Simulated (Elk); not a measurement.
# LiF (Griceite): optical spectra by all-electron TDDFT kernels and BSE

Can a cheap TDDFT kernel stand in for the Bethe-Salpeter equation in LiF (Griceite)?

Method: PBE with a scissors shift, linear response and BSE, all-electron APW+lo, in Elk 11.2.3 (patched build).

**1. The structure**

Symmetry: Fm-3m, No. 225, cubic system. Conventional cell: a = 4.028 Å, b = 4.028 Å, c = 4.028 Å, α = 90.00°, β = 90.00°, γ = 90.00°. Li has 6 F at 2.01 Å nearest. F has 6 Li at 2.01 Å nearest. Farther neighbours and most contacts between anions are not listed.

The cell and positions come from the Crystallography Open Database and are kept as given unless a step says otherwise.

**2. Ground state**

elk.in reads:

```
tasks
  0

xctype
  20

rgkmax
  8.5

gmaxvr
  18.0

lmaxapw
  10

lmaxo
  8

nxlo
  2

lorbcnd
  .true.

autolinengy
  .true.

tshift
  .false.

ngridk
  8 8 8

swidth
  0.0005

maxscl
  80

sppath
  './'

avec
  0.0000000000 3.8059084150 3.8059084150
  3.8059084150 0.0000000000 3.8059084150
  3.8059084150 3.8059084150 -0.0000000000

atoms
  2
  'Li.in'
  1
  0.0000000000 0.0000000000 0.0000000000
  'F.in'
  1
  0.5000000000 0.5000000000 0.5000000000
```

On the command line:

```sh
OMP_NUM_THREADS=4 elk > log
```

Numbers of over 12 decimals in the logs are rounded to 6 here.

Output:

```text
┌─────────────────────────┐
│ Elk code version 11.2.3 │
└─────────────────────────┘

All units are atomic (Hartree, Bohr, etc.)

┌─────────────────────────────────────────────────┐
│ Ground-state run starting from atomic densities │
└─────────────────────────────────────────────────┘

Lattice vectors :
   0.000000000       3.805908415       3.805908415
   3.805908415       0.000000000       3.805908415
   3.805908415       3.805908415      -0.000000000

Reciprocal lattice vectors :
 -0.8254514589      0.8254514589      0.8254514589
  0.8254514589     -0.8254514589      0.8254514589
  0.8254514589      0.8254514589     -0.8254514589

Unit cell volume      :    110.2567014
Brillouin zone volume :    2.249751809

Muffin-tin inner radius fraction :   0.1000000000E-01

Nuclei treated as point charges

Species : 1 (Li)
 parameters loaded from : Li.in
 name : lithium
 nuclear charge    :   -3.000000000
 electronic charge :    3.000000000
 atomic mass :    12652.66898
 muffin-tin radius :    1.779114512
 number of radial points in muffin-tin :    593
 inner part over the whole radius :   0.9843898170E-02
 number on inner part of muffin-tin    :    401
 approximate nuclear radius :   0.4000070961E-04
 number of mesh points to nuclear radius :    148
 atomic positions (lattice), magnetic fields (Cartesian) :
  1 :   0.00000000  0.00000000  0.00000000    0.00000000  0.00000000  0.00000000

Species : 2 (F)
 parameters loaded from : F.in
 name : fluorine
 nuclear charge    :   -9.000000000
 electronic charge :    9.000000000
 atomic mass :    34631.97045
 muffin-tin radius :    1.976793903
 number of radial points in muffin-tin :    593
 inner part over the whole radius :   0.9985013495E-02
 number on inner part of muffin-tin    :    410
 approximate nuclear radius :   0.5278478738E-04
 number of mesh points to nuclear radius :    175
 atomic positions (lattice), magnetic fields (Cartesian) :
  1 :   0.50000000  0.50000000  0.50000000    0.00000000  0.00000000  0.00000000

Total number of atoms per unit cell :    2
Total muffin-tin volume :    55.94583769
 ratio of muffin-tin to unit cell volume :   0.5074143972

Spin treatment :
 spin-unpolarised

Number of Bravais lattice symmetries :   48
Number of crystal symmetries         :   48
Crystal has inversion symmetry
Real symmetric eigensolver will be used

k-point grid :      8     8     8
k-point offset :    0.000000000       0.000000000       0.000000000
k-point set is reduced with full crystal symmetry group
Total number of k-points :       29

Muffin-tin radius times maximum |G+k| :    8.500000000
 using average radius
Maximum |G+k| for APW functions       :    4.526201952
Maximum (1/2)|G+k|²                   :    10.24325206
Maximum |G| for potential and density :    18.00000000
Constant for pseudocharge density :    9
 order of it for each species :   16  16
[...]
│ Loop number : 1 │
└─────────────────┘

Energies :
 Fermi                       :    -0.204368
 sum of occupied eigenvalues :     -54.976844012774
 electron kinetic            :      108.74426163044
 core electron kinetic       :      74.497867810970
 Coulomb                     :     -203.83392837110
 Coulomb potential           :     -144.75358533359
 nuclear-nuclear             :     -30.970474791133
 electron-nuclear            :     -202.10061143179
 Hartree                     :      29.237157851823
 Madelung                    :     -131.45713570431
 xc potential                :     -18.967520309632
 exchange                    :     -12.152271106610
 correlation                 :    -0.391052
 electron entropic           :    -0.10784002424998E-11
 total energy                :     -107.63299011323

Difference between fixed linearisation and Fermi energies (dlefe) :  -0.4682260305E-01

Density of states at Fermi energy :   0.2000012168E-06
 (states/Hartree/unit cell)

Estimated indirect band gap :   0.3690693105
 from k-point 1 to k-point 1
Estimated direct band gap   :   0.3690693105
 at k-point 1

Charges :
 core                        :    2.000000000
 valence                     :    10.00000000
 interstitial                :   0.6836789838
 muffin-tins (core leakage)
  species : 1 (Li)
   atom 1                    :    2.140624126     (   0.000000000    )
  species : 2 (F)
   atom 1                    :    9.175696890     ( -0.2944887605E-06)
 total in muffin-tins        :    11.31632102
 total calculated charge     :    11.99997649
 total charge                :    12.00000000
 error                       :   0.2351223615E-04

[... loops left out ...]

┌──────────────────┐
│ Loop number : 15 │
└──────────────────┘

Energies :
 Fermi                       :    -0.49701274087857E-01
 sum of occupied eigenvalues :     -53.246914818332
 electron kinetic            :      107.41500376516
 core electron kinetic       :      74.469937138365
 Coulomb                     :     -202.60344148266
 Coulomb potential           :     -144.76211366778
 nuclear-nuclear             :     -30.970474791133
 electron-nuclear            :     -199.60134925844
 Hartree                     :      27.968382566919
 Madelung                    :     -130.22238464876
 xc potential                :     -15.899804915706
 exchange                    :     -11.971323130644
 correlation                 :    -0.390344
 electron entropic           :    -0.10765051039014E-11
 total energy                :     -107.55010441243

Difference between fixed linearisation and Fermi energies (dlefe) :  -0.5288048934E-01

Density of states at Fermi energy :   0.2000012152E-06
 (states/Hartree/unit cell)

Estimated indirect band gap :   0.3330072419
 from k-point 1 to k-point 1
Estimated direct band gap   :   0.3330072419
 at k-point 1

Charges :
 core                        :    2.000000000
 valence                     :    10.00000000
 interstitial                :   0.7755412209
 muffin-tins (core leakage)
  species : 1 (Li)
   atom 1                    :    2.174309629     (   0.000000000    )
  species : 2 (F)
   atom 1                    :    9.050149150     ( -0.2944868078E-06)
 total in muffin-tins        :    11.22445878
 total calculated charge     :    11.99997584
 total charge                :    12.00000000
 error                       :   0.2416182500E-04

┌──────────────────────────────┐
│ Self-consistent loop stopped │
└──────────────────────────────┘

Wrote STATE.OUT
```

It took 7.4 s on 4 threads of Arm Neoverse V1, shared host; peak memory 0.1 GiB.

Gap 9.06 eV, least direct gap 9.06 eV on this mesh.

**3. TB09 potential**

The TB09 potential is fitted to give wider gaps than a GGA at the cost of a density functional; the difference of the two least direct gaps sets the scissors shift.

Changes to elk.in since step 2:

```diff
@@ -4,3 +4,3 @@
 xctype
-  20
+  100 208 12
 
@@ -18,9 +18,3 @@
 
-nxlo
-  2
-
 lorbcnd
-  .true.
-
-autolinengy
   .true.
@@ -37,3 +31,12 @@
 maxscl
-  80
+  35
+
+mixtype
+  3
+
+epspot
+  1.e-5
+
+epsengy
+  1.0
```

On the command line:

```sh
OMP_NUM_THREADS=4 elk > log
```

Output:

```text
┌─────────────────────────┐
│ Elk code version 11.2.3 │
└─────────────────────────┘

All units are atomic (Hartree, Bohr, etc.)

┌─────────────────────────────────────────────────┐
│ Ground-state run starting from atomic densities │
└─────────────────────────────────────────────────┘

Lattice vectors :
   0.000000000       3.805908415       3.805908415
   3.805908415       0.000000000       3.805908415
   3.805908415       3.805908415      -0.000000000

Reciprocal lattice vectors :
 -0.8254514589      0.8254514589      0.8254514589
[...]
valence                     :    10.00000000
 interstitial                :   0.5985870526
 muffin-tins (core leakage)
  species : 1 (Li)
   atom 1                    :    2.114231295     (   0.000000000    )
  species : 2 (F)
   atom 1                    :    9.287181652     ( -0.2944952118E-06)
 total in muffin-tins        :    11.40141295
 total calculated charge     :    11.99997212
 total charge                :    12.00000000
 error                       :   0.2787937938E-04

Tran-Blaha '09 constant c :    1.555175902

┌──────────────────────────────┐
│ Self-consistent loop stopped │
└──────────────────────────────┘

Wrote STATE.OUT
[key lines of the parts left out:]
total energy                :     -94.774742020025
```

It took 23 s on 4 threads; peak memory 0.1 GiB.

Gap 12.71 eV, least direct gap 12.71 eV on this mesh. The potential's own target was not met, but the gap had settled. The shift taken is 3.651 eV.

**4. Shifted mesh for spectra**

Spectra converge faster on a mesh shifted off the symmetry points, so the states are solved again there.

Changes to elk.in since step 3:

```diff
@@ -4,3 +4,3 @@
 xctype
-  100 208 12
+  20
 
@@ -18,3 +18,9 @@
 
+nxlo
+  2
+
 lorbcnd
+  .true.
+
+autolinengy
   .true.
@@ -25,3 +31,3 @@
 ngridk
-  8 8 8
+  4 4 4
 
@@ -31,12 +37,9 @@
 maxscl
-  35
+  80
 
-mixtype
-  3
+vkloff
+  0.05 0.15 0.25
 
-epspot
-  1.e-5
-
-epsengy
-  1.0
+nempty
+  10
```

On the command line:

```sh
OMP_NUM_THREADS=4 elk > log
```

Output:

```text
┌─────────────────────────┐
│ Elk code version 11.2.3 │
└─────────────────────────┘

All units are atomic (Hartree, Bohr, etc.)

┌─────────────────────────────────────────────────┐
│ Ground-state run starting from atomic densities │
└─────────────────────────────────────────────────┘

Lattice vectors :
   0.000000000       3.805908415       3.805908415
   3.805908415       0.000000000       3.805908415
   3.805908415       3.805908415      -0.000000000

Reciprocal lattice vectors :
 -0.8254514589      0.8254514589      0.8254514589
[...]
Charges :
 core                        :    2.000000000
 valence                     :    10.00000000
 interstitial                :   0.7753723128
 muffin-tins (core leakage)
  species : 1 (Li)
   atom 1                    :    2.174266122     (   0.000000000    )
  species : 2 (F)
   atom 1                    :    9.050361565     ( -0.2944865871E-06)
 total in muffin-tins        :    11.22462769
 total calculated charge     :    11.99997507
 total charge                :    12.00000000
 error                       :   0.2492908166E-04

┌──────────────────────────────┐
│ Self-consistent loop stopped │
└──────────────────────────────┘

Wrote STATE.OUT
[key lines of the parts left out:]
total energy                :     -107.55006950261
```

It took 13 s on 4 threads; peak memory 0.11 GiB.

Gap 9.17 eV, least direct gap 9.17 eV on this mesh.

**5. Independent particles**

The simplest spectrum: a sum over transitions, no local fields.

Changes to elk.in since step 4:

```diff
@@ -1,3 +1,4 @@
 tasks
-  0
+  120
+  121
 
@@ -33,8 +34,2 @@
 
-swidth
-  0.0005
-
-maxscl
-  80
-
 vkloff
@@ -44,2 +39,20 @@
   10
+
+swidth
+  0.00551
+
+scissor
+  0.13418
+
+gmaxrf
+  2.5
+
+wplot
+  434 100 0
+  0.0 0.7979
+
+optcomp
+  1 1
+  2 2
+  3 3
```

On the command line:

```sh
OMP_NUM_THREADS=4 elk > log
```

Output:

```text
┌─────────────────────────────────┐
│ Elk code version 11.2.3 started │
└─────────────────────────────────┘

Info(readinput): the functional depends on the density's gradient
 muffin-tin radial points multiplied by    2.00000
 (not where nrmtscf is given)

┌────────────────────┐
│ Current task : 120 │
└────────────────────┘
Info(checkmt): changed muffin-tin radius of species 1 (Li) from   1.8000 to   1.7791
Info(checkmt): changed muffin-tin radius of species 2 (F) from   2.0000 to   1.9768

Info(genpmat): 1 of 64 k-points
Info(genpmat): 2 of 64 k-points
[... further progress lines ...]

Info(writepmat):
 momentum matrix elements written to file PMAT.OUT

┌────────────────────┐
│ Current task : 121 │
└────────────────────┘
Info(dielectric): 1 of 64 k-points
Info(dielectric): 2 of 64 k-points
[... further progress lines ...]

Info(dielectric):
 dielectric tensor written to EPSILON_ij.OUT
 optical conductivity written to SIGMA_ij.OUT
 for components
  i = 1, j = 1
  i = 2, j = 2
  i = 3, j = 3

┌──────────────────┐
│ Elk code stopped │
└──────────────────┘
```

The job ended after 0.88 s (4 threads; peak memory 0.07 GiB; 2.5 s of CPU time).

ε(0) = 1.88, tallest peak 2.88 at 14.76 eV.

**6. RPA with local fields**

Local fields come in through the Hartree kernel.

Changes to elk.in since step 5:

```diff
@@ -1,4 +1,3 @@
 tasks
-  120
-  121
+  320
 
@@ -47,3 +46,3 @@
 gmaxrf
-  2.5
+  1.5
 
@@ -57,2 +56,5 @@
   3 3
+
+fxctype
+  1
```

On the command line:

```sh
OMP_NUM_THREADS=4 elk > log
```

Output:

```text
┌─────────────────────────────────┐
│ Elk code version 11.2.3 started │
└─────────────────────────────────┘

Info(readinput): the functional depends on the density's gradient
 muffin-tin radial points multiplied by    2.00000
 (not where nrmtscf is given)

┌────────────────────┐
│ Current task : 320 │
└────────────────────┘
Info(checkmt): changed muffin-tin radius of species 1 (Li) from   1.8000 to   1.7791
Info(checkmt): changed muffin-tin radius of species 2 (F) from   2.0000 to   1.9768
Info(tddftlr): 1 of 64 k-points
Info(tddftlr): 2 of 64 k-points
[... further progress lines ...]

Info(tddftlr):
 Dielectric tensor written to EPSILON_TDDFT_ij.OUT
 Inverse written to EPSINV_TDDFT_ij.OUT
 Macroscopic part written to EPSM_TDDFT_ij.OUT
 for components
  i = 1, j = 1
  i = 2, j = 2
  i = 3, j = 3

 Faraday angle parameters Δδ and Δβ written to FARADAY.OUT
 MOKE Kerr angle written to KERR_TDDFT.OUT
 Magnetic linear dichroism (MLD) spectrum written to MLD.OUT

 Note that the q-vector is zero and therefore the head of the
 tensor is a 3 × 3 matrix and the wings are 3 × ngrf matrices

┌──────────────────┐
│ Elk code stopped │
└──────────────────┘
```

Elapsed: 1.5 s, on 4 threads; peak memory 0.07 GiB; 5 s of CPU time.

ε(0) = 1.84, tallest peak 2.83 at 14.76 eV.

**7. Bootstrap kernel**

The bootstrap kernel is long-ranged and tied to the screening, and can bind an exciton.

Changes to elk.in since step 6:

```diff
@@ -58,3 +58,3 @@
 fxctype
-  1
+  210
```

On the command line:

```sh
OMP_NUM_THREADS=4 elk > log
```

Output:

```text
┌─────────────────────────────────┐
│ Elk code version 11.2.3 started │
└─────────────────────────────────┘

Info(readinput): the functional depends on the density's gradient
 muffin-tin radial points multiplied by    2.00000
 (not where nrmtscf is given)

┌────────────────────┐
│ Current task : 320 │
└────────────────────┘
Info(checkmt): changed muffin-tin radius of species 1 (Li) from   1.8000 to   1.7791
Info(checkmt): changed muffin-tin radius of species 2 (F) from   2.0000 to   1.9768
Info(tddftlr): 1 of 64 k-points
Info(tddftlr): 2 of 64 k-points
[...]
Info(tddftlr): done 20 bootstrap iterations
 head of matrix v⁻¹⸍² f_xc v⁻¹⸍² :   0.3868340039
  multiplied by -4π gives α :   -4.861099459

Info(tddftlr):
 Dielectric tensor written to EPSILON_TDDFT_ij.OUT
 Inverse written to EPSINV_TDDFT_ij.OUT
 Macroscopic part written to EPSM_TDDFT_ij.OUT
 for components
  i = 1, j = 1
  i = 2, j = 2
  i = 3, j = 3

 Faraday angle parameters Δδ and Δβ written to FARADAY.OUT
 MOKE Kerr angle written to KERR_TDDFT.OUT
 Magnetic linear dichroism (MLD) spectrum written to MLD.OUT

 Note that the q-vector is zero and therefore the head of the
 tensor is a 3 × 3 matrix and the wings are 3 × ngrf matrices

┌──────────────────┐
│ Elk code stopped │
└──────────────────┘
```

Elapsed: 1.5 s, on 4 threads; peak memory 0.07 GiB; 5 s of CPU time.

ε(0) = 2.35, tallest peak 14.4 at 13.41 eV.

**8. Adiabatic LDA kernel**

A local kernel lacks the 1/q² term that binds excitons in a solid.

Changes to elk.in since step 7:

```diff
@@ -58,3 +58,3 @@
 fxctype
-  210
+  3
```

On the command line:

```sh
OMP_NUM_THREADS=4 elk > log
```

Output:

```text
┌─────────────────────────────────┐
│ Elk code version 11.2.3 started │
└─────────────────────────────────┘

Info(readinput): the functional depends on the density's gradient
 muffin-tin radial points multiplied by    2.00000
 (not where nrmtscf is given)

┌────────────────────┐
│ Current task : 320 │
└────────────────────┘
Info(checkmt): changed muffin-tin radius of species 1 (Li) from   1.8000 to   1.7791
Info(checkmt): changed muffin-tin radius of species 2 (F) from   2.0000 to   1.9768
Info(tddftlr): 1 of 64 k-points
Info(tddftlr): 2 of 64 k-points
[... further progress lines ...]

Info(tddftlr):
 Dielectric tensor written to EPSILON_TDDFT_ij.OUT
 Inverse written to EPSINV_TDDFT_ij.OUT
 Macroscopic part written to EPSM_TDDFT_ij.OUT
 for components
  i = 1, j = 1
  i = 2, j = 2
  i = 3, j = 3

 Faraday angle parameters Δδ and Δβ written to FARADAY.OUT
 MOKE Kerr angle written to KERR_TDDFT.OUT
 Magnetic linear dichroism (MLD) spectrum written to MLD.OUT

 Note that the q-vector is zero and therefore the head of the
 tensor is a 3 × 3 matrix and the wings are 3 × ngrf matrices

┌──────────────────┐
│ Elk code stopped │
└──────────────────┘
```

Wall time 1.9 s (4 threads); peak memory 0.07 GiB; 5.3 s of CPU time.

ε(0) = 1.86, tallest peak 2.86 at 14.76 eV.

**9. Inverse dielectric matrix**

The static inverse dielectric matrix screens the electron-hole attraction in the next steps.

Changes to elk.in since step 8:

```diff
@@ -1,3 +1,3 @@
 tasks
-  320
+  180
 
@@ -46,3 +46,3 @@
 gmaxrf
-  1.5
+  2.5
 
@@ -56,5 +56,2 @@
   3 3
-
-fxctype
-  3
```

On the command line:

```sh
OMP_NUM_THREADS=4 elk > log
```

Output:

```text
┌─────────────────────────────────┐
│ Elk code version 11.2.3 started │
└─────────────────────────────────┘

Info(readinput): the functional depends on the density's gradient
 muffin-tin radial points multiplied by    2.00000
 (not where nrmtscf is given)

┌────────────────────┐
│ Current task : 180 │
└────────────────────┘
Info(checkmt): changed muffin-tin radius of species 1 (Li) from   1.8000 to   1.7791
Info(checkmt): changed muffin-tin radius of species 2 (F) from   2.0000 to   1.9768

Info(epsinv): 1 of 8 q-points
Info(epsinv): 2 of 8 q-points
[... further progress lines ...]

Info(writeepsinv):
 inverse RPA dielectric function, ϵ⁻¹(G,G',q,w), written to EPSINV.OUT

┌──────────────────┐
│ Elk code stopped │
└──────────────────┘
```

Run time: 10 s. Hardware: 4 threads; peak memory 0.08 GiB; 38 s of CPU time.

(Part 1 of 2 ends here.)

[Paths, hosts, dates, memory and timing lines, banners, echoed tables and standing remarks are left out of the program output.]

[Logs are printed without paths, hosts, clocks, repeated set-up lines and the standing remarks that a program may print on its own settings, such as how far it seeks lower states.]

[Runs of the session that timed out or met a known fault of the program may be left out.]

[Hosts, paths, dates, database ids (printed as entryN), source tags and the programs' standing remarks are cut or masked in the printed files.]
